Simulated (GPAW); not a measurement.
# Local fields in the dielectric function of LiF (Griceite)

Aim: the dielectric function of LiF (Griceite), with and without local fields.

Calculated with GPAW 26.7.0; PBE and many-body steps on it, plane waves.

## (1) Starting point

The structure is cubic, space group Fm-3m (No. 225). The conventional cell has a = 4.028 Å, b = 4.028 Å, c = 4.028 Å, α = 90.00°, β = 90.00°, γ = 90.00°. Nearest to Li lie 6 F at 2.01 Å. F has 6 Li at 2.01 Å nearest. Farther neighbours and most contacts between anions are not listed.

As a file:

```
Li F
1.0
     0.00000    2.01400    2.01400
     2.01400    0.00000    2.01400
     2.01400    2.01400    0.00000
Li F
1 1
Direct
  0.00000 0.00000 0.00000
  0.50000 0.50000 0.50000
```

The cell and positions come from the Crystallography Open Database and are kept as given unless a step says otherwise.

## (2) Empty states on the mesh, 10×10×10 mesh, 21 bands

This step: GPAW 26.7.0; DFT, PBE, plane waves, PAW.

The sums over transitions need many empty states on a uniform mesh; this step solves for them.

run.py reads:

```python
import json
import numpy as np
from gpaw.mpi import world
from gpaw import GPAW

calc = GPAW('gs.gpw').fixed_density(kpts={'size': (10, 10, 10), 'gamma': True},
    nbands=27,
    convergence={'bands': 21},
    txt='nscf.txt')
calc.write('full.gpw', mode='all')
res = {}
kpts = calc.get_ibz_k_points()
res['kpts'] = kpts
res['eigenvalues'] = [calc.get_eigenvalues(kpt=k) for k in range(len(kpts))]
res['n_electrons'] = calc.get_number_of_electrons()

if world.rank == 0:
    with open('result.json', 'w') as f:
        json.dump(res, f, default=lambda x: x.tolist())
```

Command:

```sh
> mpirun -n 4 gpaw python run.py
```

Numbers of over 12 decimals in the logs are rounded to 6 here.

What it wrote:

```text
Diagonalizing LCAO Hamiltonian
Converting LCAO to pw mode
convergence criteria:
- Maximum integral of absolute [eigenst]ate change: 4e-08 eV^2 / valence electron
maximum number of iterations: 100

SCF iterations
|iter     |     time |      energy | eigst |  dens |
|iter:   1|  |             | +3.48 |       |
|iter:   2|  |             | +1.79 |       |
|iter:   3|  |             | -0.57 |       |
|iter:   4|  |             | -2.29 |       |
|iter:   5|  |             | -4.19 |       |
|iter:   6|  |             | -5.65 |       |
|iter:   7|  |             | -6.99 |       |
|iter:   8|  |             | -7.79c|       |
SCF steps: 8
  __  _  _
 | _ |_)|_||  |
 |__||  | ||/\| - 26.7.0

Input parameters:
  mode=PW(ecut=600.0),
  convergence={'bands': 21},
  gpts=array([18, 18, 18]),
  kpts=MonkhorstPack(size=(10, 10, 10), gamma=True),
  maxiter=100,
  nbands=27,
  occupations=Occupations(name='fermi-dirac', width=0.001, fixmagmom=False),
  parallel={},
  xc=XC(name='PBE')
# Writing to full.gpw (mode='all')
  [... matrices ...]

timing:  # [seconds]
  Total: 0.031  # ━━━━━━━━━━━━━━━━━━━━━━━━━━━━━━━━━━━━━━━━━━━━━━━━━━━━━━━━━━━
```

It took 5.4 s on 4 MPI ranks of Arm Neoverse V2, shared host; peak memory 0.61 GiB; 21 s of CPU time.

Numbers from this step:

```yaml
gap: 9.070 eV
k_of_the_valence_top: 0, 0, 0
k_of_the_conduction_bottom: 0, 0, 0
least_direct_gap: 9.070 eV
k_points_computed: 47
lowest_point_of_the_top_converged_band_above_the_valence_top: 53.8956 eV
```

On this mesh the gap is 9.070 eV.

## (3) RPA response

The response function is computed on a frequency grid, with local fields up to the given cutoff.

This step: linear response, RPA, on PBE, plane waves, PAW.

run.py reads:

```python
import json
import numpy as np
from gpaw.mpi import world
from gpaw.response.df import DielectricFunction

df = DielectricFunction('full.gpw',
    ecut=50,
    nbands=21,
    eta=0.2,
    frequencies={'type': 'nonlinear', 'domega0': 0.05, 'omega2': 10.0},
    intraband=False,
    txt='df.txt')
res = {'optical': {}, 'eels': []}
for d in 'x':
    y0, y = df.get_dielectric_function(direction=d, xc='RPA', filename=None)
    res['optical'][d] = [y0.real, y0.imag, y.real, y.imag]
res['w'] = df.get_frequencies()
for q_c in [[0.1, 0, 0], [0.2, 0, 0], [0.5, 0, 0], [0.8, 0, 0], [1.2, 0, 0]]:
    res['eels'].append(df.get_eels_spectrum(q_c=q_c, xc='RPA', filename=None))

if world.rank == 0:
    with open('result.json', 'w') as f:
        json.dump(res, f, default=lambda x: x.tolist())
```

Command:

```sh
> mpirun -n 4 gpaw python run.py
```

What it wrote:

```text
Using integrator: PointIntegrator
NonLinearFrequencyDescriptor(from 0.000 to 85.992 eV, 378 points)
Nonperiodic BCs:  [False False False]
Using integrator: PointIntegrator
NonLinearFrequencyDescriptor(from 0.000 to 85.992 eV, 378 points)
Nonperiodic BCs:  [False False False]

Calculating chi0 body with:
    Ground state adapter containing:
    Number of spins: 1
    Number of kpoints: 1000
    Number of irreducible kpoints: 47
    Number of completely occupied states: 4
    Number of partially occupied states: 4
    Occupied states memory: 0.35595703125 M / cpu

    Linear response parametrization:
    q_c: [0.0, 0.0, 0.0]
    Number of frequency points: 378
    Planewave cutoff: 50.0
    Number of bands: 21
    Number of planewaves: 15
    Broadening (eta): 0.2
    comm.size: 4
    kncomm.size: 4
    blockcomm.size: 1

    Memory estimate of potentially large arrays:
        chi0_wGG: 1.297760 M / cpu
Integrating chi0 body.

Symmetries of q_c:
    Direct symmetries (Uq -> q): 48
    Indirect symmetries (TUq -> q): 0
In total 48 allowed symmetries.

  [... matrices ...]
47 groups of equivalent kpoints. 95.3% reduction.

Integral kind: spectral function

Calculating chi0 optical extensions with:
    Ground state adapter containing:
    Number of spins: 1
    Number of kpoints: 1000
    Number of irreducible kpoints: 47
    Number of completely occupied states: 4
    Number of partially occupied states: 4
    Occupied states memory: 0.35595703125 M / cpu

    Linear response parametrization:
    Number of frequency points: 378
    Planewave cutoff: 50.0
    Number of bands: 21
    Number of planewaves: 15
    Broadening (eta): 0.2
Integrating chi0 head and wings.

Symmetries of q_c:
    Direct symmetries (Uq -> q): 48
    Indirect symmetries (TUq -> q): 0
In total 48 allowed symmetries.

  [... matrices ...]
47 groups of equivalent kpoints. 95.3% reduction.

Integral kind: spectral function wings

Calculating chi0 body with:
    Ground state adapter containing:
    Number of spins: 1
    Number of kpoints: 1000
    Number of irreducible kpoints: 47
    Number of completely occupied states: 4
    Number of partially occupied states: 4
    Occupied states memory: 0.35595703125 M / cpu

    Linear response parametrization:
    q_c: [0.1, 0.0, 0.0]
    Number of frequency points: 378
    Planewave cutoff: 50.0
    Number of bands: 21
    Number of planewaves: 15
    Broadening (eta): 0.2
    comm.size: 4
    kncomm.size: 4
    blockcomm.size: 1

    Memory estimate of potentially large arrays:
        chi0_wGG: 1.297760 M / cpu
Integrating chi0 body.

Symmetries of q_c:
    Direct symmetries (Uq -> q): 6
    Indirect symmetries (TUq -> q): 0
In total 6 allowed symmetries.

  [... matrices ...]
220 groups of equivalent kpoints. 78.0% reduction.

Integral kind: spectral function

[... 4 further calls ...]
```

Elapsed: 5.8 s, on 4 MPI ranks; peak memory 0.75 GiB.

This step gave:

| Property | Result |
| --- | --- |
| ε at zero frequency | 1.935 |
| the same without local fields | 2.016 |

The static value is 1.93.

The ε₂ has structure finer than the step of the table below, so its rows give means over 1 eV, whole bins alone (the curve runs from 0 to 39.8 eV). Peaks (eV: height): xx, no local fields 11.6: 2.42, 17.2: 2.17, 19.6: 3.16; xx, local fields 11.6: 2.36, 17.2: 1.78, 21.8: 2.79.

RPA, broadening 0.2 eV. ε₂ against photon energy; means over each step:

```
photon energy (eV)  xx, no local fields  xx, local fields
                 1              0.00183           0.00171
                 2              0.00381           0.00355
                 3              0.00610           0.00571
                 4              0.00900           0.00844
                 5               0.0130            0.0122
                 6               0.0190            0.0180
                 7               0.0297            0.0284
                 8               0.0560            0.0544
                 9                0.250             0.250
                10                0.854             0.857
                11                 1.88              1.85
                12                 1.94              1.88
                13                 1.44              1.36
                14                 1.02             0.927
                15                0.698             0.603
                16                0.866             0.664
                17                 1.72              1.35
                18                 1.23              1.03
                19                 1.95              1.20
                20                 2.86              1.96
                21                 2.38              2.00
                22                 1.08              2.05
                23                0.409             0.561
                24                0.329             0.338
                25                0.348             0.329
                26                0.320             0.301
                27                0.343             0.315
                28                0.297             0.273
                29                0.311             0.282
                30                0.309             0.277
                31                0.303             0.275
                32                0.264             0.239
                33                0.284             0.249
                34                0.247             0.227
                35                0.237             0.202
                36                0.342             0.246
                37                0.366             0.230
                38                0.498             0.340
                39                0.485             0.384
```

Optical limit, local fields. Table of loss function, xx by energy loss; read off at these points:

| energy loss (eV) | loss function, xx |
| --- | --- |
| 0.0 | 0 |
| 1.0 | 4.5e-4 |
| 2.0 | 9.3e-4 |
| 3.0 | 0.00146 |
| 4.0 | 0.00208 |
| 5.0 | 0.00285 |
| 6.0 | 0.00391 |
| 7.0 | 0.00553 |
| 8.0 | 0.00866 |
| 9.0 | 0.0246 |
| 10.0 | 0.0819 |
| 11.0 | 0.171 |
| 12.0 | 0.323 |
| 13.0 | 0.517 |
| 14.0 | 0.469 |
| 15.0 | 0.285 |
| 16.0 | 0.170 |
| 17.0 | 0.220 |
| 17.8 | 0.442 |
| 18.0 | 0.386 |
| 19.0 | 0.244 |
| 20.0 | 0.339 |
| 21.0 | 0.401 |
| 22.0 | 0.400 |
| 23.0 | 1.56 |
| 23.4 | 2.66 |
| 24.0 | 1.79 |
| 25.0 | 0.793 |
| 26.0 | 0.672 |
| 27.0 | 0.560 |
| 28.0 | 0.477 |
| 29.0 | 0.481 |
| 30.0 | 0.414 |
| 31.0 | 0.398 |
| 32.0 | 0.356 |
| 33.0 | 0.335 |
| 34.0 | 0.342 |
| 35.0 | 0.239 |
| 36.0 | 0.286 |
| 37.0 | 0.225 |
| 38.0 | 0.325 |
| 39.0 | 0.418 |

The -Im 1/eps(q) has structure finer than the step of the table below, so its rows give means over 2 eV, whole bins alone (the curve runs from 0 to 39.8 eV). Peaks (eV: height): q = 0.270 1/A 13.8: 0.502, 23.6: 2.55; q = 0.540 1/A 13.8: 0.483, 23.4: 2.43; q = 1.351 1/A 23.4: 1.46; q = 2.161 1/A 23.6: 0.703, 33.6: 0.261; q = 3.242 1/A 23.4: 0.153.

RPA, local fields; q along the first reciprocal vector. -Im 1/eps(q) against energy loss; means over each step:

| energy loss (eV) | q = 0.270 1/A | q = 0.540 1/A | q = 1.351 1/A | q = 2.161 1/A | q = 3.242 1/A |
| --- | --- | --- | --- | --- | --- |
| 2 | 9.1e-4 | 8.2e-4 | 4.7e-4 | 2.3e-4 | 9.0e-5 |
| 4 | 0.00203 | 0.00183 | 0.00100 | 4.8e-4 | 1.9e-4 |
| 6 | 0.00382 | 0.00337 | 0.00173 | 8.2e-4 | 3.4e-4 |
| 8 | 0.00903 | 0.00711 | 0.00294 | 0.00140 | 6.1e-4 |
| 10 | 0.0766 | 0.0561 | 0.00654 | 0.00554 | 0.00296 |
| 12 | 0.298 | 0.247 | 0.0627 | 0.0220 | 0.0153 |
| 14 | 0.389 | 0.368 | 0.173 | 0.0482 | 0.0272 |
| 16 | 0.204 | 0.229 | 0.217 | 0.0715 | 0.0243 |
| 18 | 0.307 | 0.290 | 0.235 | 0.139 | 0.0324 |
| 20 | 0.304 | 0.289 | 0.238 | 0.126 | 0.0511 |
| 22 | 0.557 | 0.568 | 0.451 | 0.219 | 0.0690 |
| 24 | 1.77 | 1.63 | 0.981 | 0.462 | 0.109 |
| 26 | 0.731 | 0.615 | 0.304 | 0.143 | 0.0431 |
| 28 | 0.520 | 0.465 | 0.248 | 0.105 | 0.0363 |
| 30 | 0.428 | 0.416 | 0.274 | 0.139 | 0.0511 |
| 32 | 0.380 | 0.403 | 0.383 | 0.236 | 0.0902 |
| 34 | 0.308 | 0.318 | 0.323 | 0.209 | 0.0944 |
| 36 | 0.263 | 0.267 | 0.278 | 0.211 | 0.0941 |
| 38 | 0.322 | 0.322 | 0.339 | 0.267 | 0.123 |

## (4) ALDA response

This step: linear response, ALDA, on PBE, plane waves, PAW.

run.py, as its differences from that of step 3:

```diff
@@ -14,7 +14,7 @@
 for d in 'x':
-    y0, y = df.get_dielectric_function(direction=d, xc='RPA', filename=None)
+    y0, y = df.get_dielectric_function(direction=d, xc='ALDA', filename=None)
     res['optical'][d] = [y0.real, y0.imag, y.real, y.imag]
 res['w'] = df.get_frequencies()
-for q_c in [[0.1, 0, 0], [0.2, 0, 0], [0.5, 0, 0], [0.8, 0, 0], [1.2, 0, 0]]:
-    res['eels'].append(df.get_eels_spectrum(q_c=q_c, xc='RPA', filename=None))
+for q_c in [[0.5, 0, 0]]:
+    res['eels'].append(df.get_eels_spectrum(q_c=q_c, xc='ALDA', filename=None))
```

Command:

```sh
> mpirun -n 4 gpaw python run.py
```

What it wrote:

```text
Using integrator: PointIntegrator
NonLinearFrequencyDescriptor(from 0.000 to 85.992 eV, 378 points)
Nonperiodic BCs:  [False False False]
Using integrator: PointIntegrator
NonLinearFrequencyDescriptor(from 0.000 to 85.992 eV, 378 points)
Nonperiodic BCs:  [False False False]

Calculating chi0 body with:
    Ground state adapter containing:
    Number of spins: 1
    Number of kpoints: 1000
    Number of irreducible kpoints: 47
    Number of completely occupied states: 4
    Number of partially occupied states: 4
    Occupied states memory: 0.35595703125 M / cpu

    Linear response parametrization:
    q_c: [0.0, 0.0, 0.0]
    Number of frequency points: 378
    Planewave cutoff: 50.0
    Number of bands: 21
    Number of planewaves: 15
    Broadening (eta): 0.2
    comm.size: 4
    kncomm.size: 4
    blockcomm.size: 1

    Memory estimate of potentially large arrays:
        chi0_wGG: 1.297760 M / cpu
Integrating chi0 body.

Symmetries of q_c:
    Direct symmetries (Uq -> q): 48
    Indirect symmetries (TUq -> q): 0
In total 48 allowed symmetries.

  [... matrices ...]
47 groups of equivalent kpoints. 95.3% reduction.

Integral kind: spectral function

Calculating chi0 optical extensions with:
    Ground state adapter containing:
    Number of spins: 1
    Number of kpoints: 1000
    Number of irreducible kpoints: 47
    Number of completely occupied states: 4
    Number of partially occupied states: 4
    Occupied states memory: 0.35595703125 M / cpu

    Linear response parametrization:
    Number of frequency points: 378
    Planewave cutoff: 50.0
    Number of bands: 21
    Number of planewaves: 15
    Broadening (eta): 0.2
Integrating chi0 head and wings.

Symmetries of q_c:
    Direct symmetries (Uq -> q): 48
    Indirect symmetries (TUq -> q): 0
[...]
(0,0)   1.00000000  1.00000000  yes
      (1,-1)  0.00000000  0.00000000  yes
      (1,0)   0.00000000  0.00000000  yes
[...]
In total: 1.000000 of the surface norm square is covered on average
      In total: 1.000000 of the surface norm square could be covered on average

    RSHE of atom 1
      (l,m)   max weight  avg weight  included
[...]
In total: 1.000000 of the surface norm square is covered on average
      In total: 1.000000 of the surface norm square could be covered on average

  [... matrices ...]

Calculating chi0 body with:
    Ground state adapter containing:
    Number of spins: 1
    Number of kpoints: 1000
    Number of irreducible kpoints: 47
    Number of completely occupied states: 4
    Number of partially occupied states: 4
    Occupied states memory: 0.35595703125 M / cpu

    Linear response parametrization:
    q_c: [0.5, 0.0, 0.0]
    Number of frequency points: 378
    Planewave cutoff: 50.0
    Number of bands: 21
    Number of planewaves: 14
    Broadening (eta): 0.2
    comm.size: 4
    kncomm.size: 4
    blockcomm.size: 1

    Memory estimate of potentially large arrays:
        chi0_wGG: 1.130493 M / cpu
Integrating chi0 body.

Symmetries of q_c:
    Direct symmetries (Uq -> q): 12
    Indirect symmetries (TUq -> q): 0
In total 12 allowed symmetries.

  [... matrices ...]
116 groups of equivalent kpoints. 88.4% reduction.

Integral kind: spectral function

Calculating ALDA kernel
Calculating f(G)
    Calculating PAW corrections

    RSHE of atom 0
      (l,m)   max weight  avg weight  included
[...]
In total: 1.000000 of the surface norm square is covered on average
      In total: 1.000000 of the surface norm square could be covered on average

    RSHE of atom 1
      (l,m)   max weight  avg weight  included
[...]
(4,1)   0.00000000  0.00000000  yes
      (4,2)   0.00000000  0.00000000  yes
[... further lines of this kind ...]
      In total: 1.000000 of the surface norm square is covered on average
      In total: 1.000000 of the surface norm square could be covered on average
```

The job ended after 3.3 s (4 MPI ranks; peak memory 0.57 GiB).

This step gave:

```yaml
eps_at_zero_frequency: 1.973
the_same_without_local_fields: 2.016
```

The static value is 1.97.

## (5) RPA response, fewer bands (10×10×10 mesh, 9 bands, screening to 50 eV, broadening 0.2 eV)

This step: linear response, RPA, on PBE, plane waves, PAW.

run.py, as its differences from that of step 4:

```diff
@@ -7,3 +7,3 @@
     ecut=50,
-    nbands=21,
+    nbands=9,
     eta=0.2,
@@ -14,7 +14,7 @@
 for d in 'x':
-    y0, y = df.get_dielectric_function(direction=d, xc='ALDA', filename=None)
+    y0, y = df.get_dielectric_function(direction=d, xc='RPA', filename=None)
     res['optical'][d] = [y0.real, y0.imag, y.real, y.imag]
 res['w'] = df.get_frequencies()
-for q_c in [[0.5, 0, 0]]:
-    res['eels'].append(df.get_eels_spectrum(q_c=q_c, xc='ALDA', filename=None))
+for q_c in []:
+    res['eels'].append(df.get_eels_spectrum(q_c=q_c, xc='RPA', filename=None))
```

Command:

```sh
> mpirun -n 4 gpaw python run.py
```

What it wrote:

```text
Using integrator: PointIntegrator
NonLinearFrequencyDescriptor(from 0.000 to 51.140 eV, 329 points)
Nonperiodic BCs:  [False False False]
Using integrator: PointIntegrator
NonLinearFrequencyDescriptor(from 0.000 to 51.140 eV, 329 points)
Nonperiodic BCs:  [False False False]

Calculating chi0 body with:
    Ground state adapter containing:
    Number of spins: 1
    Number of kpoints: 1000
    Number of irreducible kpoints: 47
    Number of completely occupied states: 4
    Number of partially occupied states: 4
    Occupied states memory: 0.35595703125 M / cpu

    Linear response parametrization:
    q_c: [0.0, 0.0, 0.0]
    Number of frequency points: 329
    Planewave cutoff: 50.0
    Number of bands: 9
    Number of planewaves: 15
    Broadening (eta): 0.2
    comm.size: 4
    kncomm.size: 4
    blockcomm.size: 1

    Memory estimate of potentially large arrays:
        chi0_wGG: 1.129532 M / cpu
Integrating chi0 body.

Symmetries of q_c:
    Direct symmetries (Uq -> q): 48
    Indirect symmetries (TUq -> q): 0
In total 48 allowed symmetries.

  [... matrices ...]
47 groups of equivalent kpoints. 95.3% reduction.

Integral kind: spectral function

Calculating chi0 optical extensions with:
    Ground state adapter containing:
    Number of spins: 1
    Number of kpoints: 1000
    Number of irreducible kpoints: 47
    Number of completely occupied states: 4
    Number of partially occupied states: 4
    Occupied states memory: 0.35595703125 M / cpu

    Linear response parametrization:
    Number of frequency points: 329
    Planewave cutoff: 50.0
    Number of bands: 9
    Number of planewaves: 15
    Broadening (eta): 0.2
Integrating chi0 head and wings.

Symmetries of q_c:
    Direct symmetries (Uq -> q): 48
    Indirect symmetries (TUq -> q): 0
In total 48 allowed symmetries.

  [... matrices ...]
47 groups of equivalent kpoints. 95.3% reduction.

Integral kind: spectral function wings
```

Run time: 2.6 s. Hardware: 4 MPI ranks; peak memory 0.57 GiB.

Numbers from this step:

- ε at zero frequency: 1.870
- the same without local fields: 1.905

(Part 1 of 2 ends here.)

[Paths, hosts, dates, memory and timing lines, banners, echoed tables and standing remarks are left out of the program output.]

[Logs are printed without paths, hosts, clocks, repeated set-up lines and the standing remarks that a program may print on its own settings, such as how far it seeks lower states.]

[Runs of the session that timed out or met a known fault of the program may be left out.]

[Hosts, paths, dates, database ids (printed as entryN), source tags and the programs' standing remarks are cut or masked in the printed files.]
